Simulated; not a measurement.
# Al2O3 (R-3c): Ti_Al, q = −1, part 2 of 2

Aim: the structure, spin and electronic states of Ti_Al in Al2O3 (R-3c) with charge −1. The model is a cell of 80 host atoms with 1 Al taken out and 1 Ti put in.

Plane-wave PAW DFT, PBEsol; relaxation and single points of a defect supercell at fixed charge in a uniform background.

So far: The structure; Relaxation, PBEsol.

### Step 3. Single point on the relaxed structure

Level of this step: plane-wave PAW DFT, PBEsol; single point of a charged defect supercell on the structure relaxed with PBEsol; PAW set soft_1.

The relaxed structure is kept and the sampling changed to a 2×2×2 shifted mesh. This run also reports how far each state near the gap is spread, and the spin density at the nuclei.

The sampling is now a 2×2×2 shifted mesh.

File qm1_M2.point/input.yaml:

```yaml
crystal:
  checkpoint: "../qm1_M2.relax.run"
  host: checkpoint
total_charge: -1
basis:
  ecutwfc: 420
  xc_grid: 2
hamiltonian:
  xc: pbesol
  pseudopotentials: { kind: paw, paw: { folder: soft_1 }, xc_functional: pbe }
kpoints:
  mp_grid: { grid: [2, 2, 2], shift: [0.5, 0.5, 0.5] }
magnetization:
  spin_polarized: true
  initial_magnetization: 2
  spin_locking: { lock_magnetization: hard }
scf:
  occupations: { method: fermi_dirac, width: 0.01 }
  max_iter: 80
output:
  forces: true
  eigenvalues: true
  charged_corrections:
    epsilon: [3.29, 3.29, 3.26]
    static_epsilon: [9.66, 9.66, 11.75]
    defect_position: [0.426023, 0.426023, 0.426023]
  eigenstates: { localisation: true }
  populations: true
  efg: {}
checkpoint:
  read: "../qm1_M2.relax.run"
  write: "../qm1_M2.point.run"
  compress: false
  write_wavefunctions: false
  write_every: 100000
```

Run with:

```
$ dft run input.yaml --threads 4 --pin off --max-ram 7536MiB --backend cpu --events-out ev --progress --plain --runs-dir out
```

Numbers of over 12 decimals in the logs are rounded to 6 here.

The program printed:

```text
[...]
crystal.checkpoint: the structure is that of <dir>, a `relax` run, at its step 13: its result, under pbesol at a charge of -1 e; 80 atoms read, 0 with a starting moment; crystal.structure_sha256 for this input is
[...]
Crystal: 80 atoms, lattice volume = 684.717 Å³
Basis set: ecut = 420 eV, 13355 PW (Γ), exchange–correlation on 144×144×144 points (8 copies of the dense FFT grid, shifted against one another)
Bands: 278, of which v1, the nominal top of the filled ones, is band 197 counted from 1 (196 counted from 0)
Symmetry: 1 space group operations
[...]
k-points: 4 of 8 (time reversal used)
[...]
Starting moments: Σ|m| = 2 μB on 80 of 80 sites; this step starts from the density that it was given
[...]
SCF iter   6: F=-45766.182459 eV  HF=-45766.182459 eV  |F-HF|=1.13e-9  |Δ(HF+E_count)|=   1.68e-8  Δρ=1.26e-6 (↑1.26e-6 ↓8.07e-7)  dr2=1.64e-8  dr2_m=1.64e-9  M=2.000 μB ∫|m|=2.081 μB  ethr=2.54e-11  ⟨swp⟩=9.6  Hψ=9173  notcnv=0
SCF 1 converged in 6 iterations: F = -45766.182459 eV  dr2 = 1.64e-8
[...]
SCF converged after 6 iterations
Stability checked in part: among states of this total moment the steps that led to this state did not find it unstable. No probe was made; neither looks for a lower state of another moment (fixed_total_moment; see scf.lower_state_search)
Magnetization: 2.0000 μB (198.0000 up, 196.0000 down)
Absolute magnetization: 2.0869 μB (∫|ρ↑−ρ↓|, with the PAW one-centre terms)
[...]
Per-site moments (μB) at R_I (Å): [(0.000269656, 0.772144), (1.190642, 0.834245), (0.000154879, 0.767388), [... 77 left out ...]
Free energy (F): -45766.182459 eV
[...]
Internal energy: -45766.182459 eV  (E = F + TS)
E sigma→0 (E₀):  -45766.182459 eV
Entropy (-TS):   -0.000000 eV (-0.000 meV/atom)
Fermi energy:    13.615972 (↑ 13.615972, ↓ 10.901457) eV
[...]
--- Forces (eV/Å), atoms counted from 1 ---
  atom   1  Al    -0.00448968     0.00147936     0.01282137
  atom   2  Ti     0.01189623    -0.01448496     0.00655097
  [... 15 atoms left out ...]
  atom  18  O      0.00244553     0.00149075     0.00371701
  [... 1 atom left out ...]
  atom  20  O     -0.01061809     0.01119698    -0.01197479
  [... 4 atoms left out ...]
  atom  25  O     -0.01026087     0.00967800     0.00067015
  atom  26  O      0.00126451     0.01574444    -0.01036521
  [... 20 atoms left out ...]
  atom  47  O     -0.00687498    -0.00691044     0.00952393
  [... 1 atom left out ...]
  atom  49  O      0.01667124    -0.01675493     0.00456542
  [... 3 atoms left out ...]
  atom  53  Al    -0.00066228    -0.00253170     0.00570702
  [... 9 atoms left out ...]
  atom  63  Al     0.00036241    -0.00519292     0.00772657
  [... 17 atoms left out ...]
  max |Σ_I F_I| component: 1.23e-5 eV/Å
--- PAW observables at the nuclei: V_zz in 10²¹ V/m², potentials from the cell's mean, atoms counted from 1 ---
  atom   1  Al V_zz =    +0.526323   η = 0.0098   by run symmetry: allowed
            electrostatic potential = -1231.652698 V   contact ρ = 10081.695061 e/Å³   contact ρ_s (e/Å³): all electrons -0.010665, valence -0.009966
  atom   2  Ti V_zz =    +7.935728   η = 0.0356   by run symmetry: allowed
[...]
atom  18  O  V_zz =    -4.363326   η = 0.5748   by run symmetry: allowed
[...]
atom  20  O  V_zz =    -3.599007   η = 0.7875   by run symmetry: allowed
[...]
atom  25  O  V_zz =    -4.362983   η = 0.5708   by run symmetry: allowed
[...]
atom  26  O  V_zz =    -3.612586   η = 0.7743   by run symmetry: allowed
[...]
atom  47  O  V_zz =    -4.370208   η = 0.5760   by run symmetry: allowed
[...]
atom  49  O  V_zz =    -3.611716   η = 0.7947   by run symmetry: allowed
[...]
atom  53  Al V_zz =    +0.462763   η = 0.7069   by run symmetry: allowed
[...]
atom  63  Al V_zz =    +0.449580   η = 0.7315   by run symmetry: allowed
[...]
F Makov-Payne    = n/a  (the rows are of the electrons' constant alone; dft place-levels tells what screens the charge)
[...]
--- Band table (eV; the first three rows and the last of 8) ---
[...]
[... further k-points left out ...]
--- Löwdin populations: 80 sites ---
  site symbol       q [e]    m [muB]
     0     Al      1.7835     0.0030
     1     Ti     11.0519     1.8404
  [... 15 atoms left out ...]
    17      O      6.7763     0.0013
  [... 1 atom left out ...]
    19      O      6.7797     0.0088
  [... 4 atoms left out ...]
    24      O      6.7759     0.0012
    25      O      6.7792     0.0085
  [... 20 atoms left out ...]
    46      O      6.7763     0.0015
  [... 1 atom left out ...]
    48      O      6.7792     0.0083
  [... 3 atoms left out ...]
    52     Al      1.7714     0.0043
  [... 9 atoms left out ...]
    62     Al      1.7714     0.0045
  [... 17 atoms left out ...]
  spilling = 0.007861 (of n_electrons = 394.000000)
```

Wall time 85 s (4 threads of AMD EPYC 7R13 (Zen 3), shared host); peak memory 4.2 GiB; 5.4 min of CPU time.

Under PBEsol at a 2×2×2 shifted mesh the largest force component on this structure is 0.02 eV/Å.

From eigenstates.tsv, first k-point; energies on the run's zero. The participation number counts the atoms that a state is spread over, of 80; bands count from 0.

| spin | band | energy (eV) | occupation | participation | largest share on | share |
| --- | --- | --- | --- | --- | --- | --- |
| down | 190 | 7.417 | 1.00 | 34.5 | O49 | 0.07 |
| down | 191 | 7.447 | 1.00 | 40.7 | O20 | 0.04 |
| down | 192 | 7.525 | 1.00 | 46.8 | O9 | 0.04 |
| down | 193 | 7.590 | 1.00 | 17.6 | O47 | 0.12 |
| down | 194 | 7.722 | 1.00 | 26.1 | O49 | 0.07 |
| down | 195 | 7.759 | 1.00 | 22.0 | O20 | 0.09 |
| down | 196 | 14.044 | 0.00 | 78.5 | Ti2 | 0.02 |
| down | 197 | 14.509 | 0.00 | 2.1 | Ti2 | 0.69 |
| down | 198 | 15.271 | 0.00 | 2.2 | Ti2 | 0.67 |
| down | 199 | 15.279 | 0.00 | 2.2 | Ti2 | 0.67 |
| down | 200 | 15.524 | 0.00 | 78.2 | O50 | 0.02 |
| up | 192 | 7.517 | 1.00 | 46.5 | O9 | 0.04 |
| up | 193 | 7.578 | 1.00 | 17.9 | O47 | 0.12 |
| up | 194 | 7.707 | 1.00 | 27.9 | O49 | 0.07 |
| up | 195 | 7.742 | 1.00 | 23.1 | O20 | 0.08 |
| up | 196 | 13.462 | 1.00 | 1.8 | Ti2 | 0.75 |
| up | 197 | 13.469 | 1.00 | 1.8 | Ti2 | 0.75 |
| up | 198 | 13.747 | 0.00 | 2.0 | Ti2 | 0.71 |
| up | 199 | 14.047 | 0.00 | 77.2 | Ti2 | 0.03 |
| up | 200 | 15.507 | 0.00 | 78.2 | O29 | 0.02 |
| up | 201 | 16.025 | 0.00 | 2.7 | Ti2 | 0.60 |
| up | 202 | 16.040 | 0.00 | 2.6 | Ti2 | 0.61 |

Under PBEsol at the first k-point of a 2×2×2 shifted mesh, the highest filled state is spin up, spread over 2 of 80 atoms, and the lowest empty one, 0.28 eV above it, is spin up, spread over 2 of 80 atoms.

Löwdin populations of the atoms near the centre, and their excess over far atoms of the same element, which can also hold differences between inequivalent host sites (the log counts sites from 0):

```
atom  distance from the centre (Å)  electrons  excess
 Ti2                          0.07     11.052       -
 O49                          2.05      6.779   0.001
 O26                          2.05      6.779   0.001
 O20                          2.05      6.780   0.001
 O18                          2.08      6.776  -0.002
 O47                          2.08      6.776  -0.002
 O25                          2.08      6.776  -0.002
 Al1                          2.64      1.783   0.030
```

The largest moments in the atoms' spheres: Ti2 1.19, O20 0.01, O26 0.01, O49 0.01, O47 0.00, O25 0.00 μB.

Isotropic hyperfine couplings from the contact spin densities (Fermi contact term with core polarisation, no dipolar part), the largest:

```csv
atom,isotope,distance from the centre (Å),contact spin density (e/Å³),A (MHz)
Ti2,47Ti,0.07,-1.41,26.3
Al14,27Al,3.52,0.129,11.1
Al24,27Al,3.52,0.128,11.1
Al44,27Al,3.52,0.128,11.1
Al54,27Al,3.52,0.108,9.3
Al34,27Al,3.52,0.107,9.3
Al64,27Al,3.52,0.105,9.1
Al21,27Al,3.24,0.0936,8.1
Al11,27Al,3.24,0.0923,8.0
Al41,27Al,3.24,0.0915,7.9
```

### Step 4. Summary of results

| Quantity | Value |
| --- | --- |
| charge | −1 |
| total moment | 2.00 μB, locked in the input |
| energy gained in the first finished relaxation of this state as set up | 3.50 eV, from the randomly displaced start |
| largest displacement from the ideal sites | 0.20 Å |
| neighbours of Ti2 | O 2.02, O 2.02, O 2.03, O 2.12, O 2.12, O 2.12 Å |
| correction by place-levels, image charge and alignment (PBEsol) | 0.08 eV |
| move of Ti2 off its site | 0.07 Å |
| highest filled state at the first k-point | spin up, spread over 2 of 80 atoms |
| lowest empty state at the first k-point | 0.28 eV above it, spin up, spread over 2 of 80 atoms |
| largest moment in an atom's sphere | 1.19 μB on Ti2 |
| largest contact hyperfine coupling | 26 MHz (47Ti, Ti2) |

**Reading.** At charge −1 the cell relaxes by 3.50 eV from its start (a figure that depends in part on that start) in its first finished relaxation; after the last one (PBEsol) atoms stand up to 0.20 Å from the ideal sites; at the first k-point the highest filled state is spread over 2 of 80 atoms and the lowest empty one lies 0.28 eV above it. place-levels (PBEsol) holds charge −1 at 2 μB (lowest) and 0 μB (0.78 eV over the lowest), and puts (0/−1) at 5.37 eV above the valence top, with a gap of 6.04 eV. The energy fell by 3.502 eV from the randomly displaced start; against the sites as typed, O20 ends farthest off, by 0.20 Å, once the mean shift is taken out. Against a neutral run at the same places, place-levels reads the difference in charge as narrow (0.91 Å where it is widest against the cell, wide from 1.36 Å); the carrier so read can be that of either run. Limits: PBEsol makes the gap too small and tends to spread out bound carriers.

[Logs are printed without paths, hosts, clocks, repeated set-up lines and the standing remarks that a program may print on its own settings, such as how far it seeks lower states.]

[Hosts, paths, dates, database ids (printed as entryN), source tags and the programs' standing remarks are cut or masked in the printed files.]

[A defect's name tells the site on which it was built; relaxed atoms can leave that site.]

[For some hosts the program warned that the k-mesh of the response run may be too coarse for force constants and the static dielectric constant; such warnings are not shown here.]
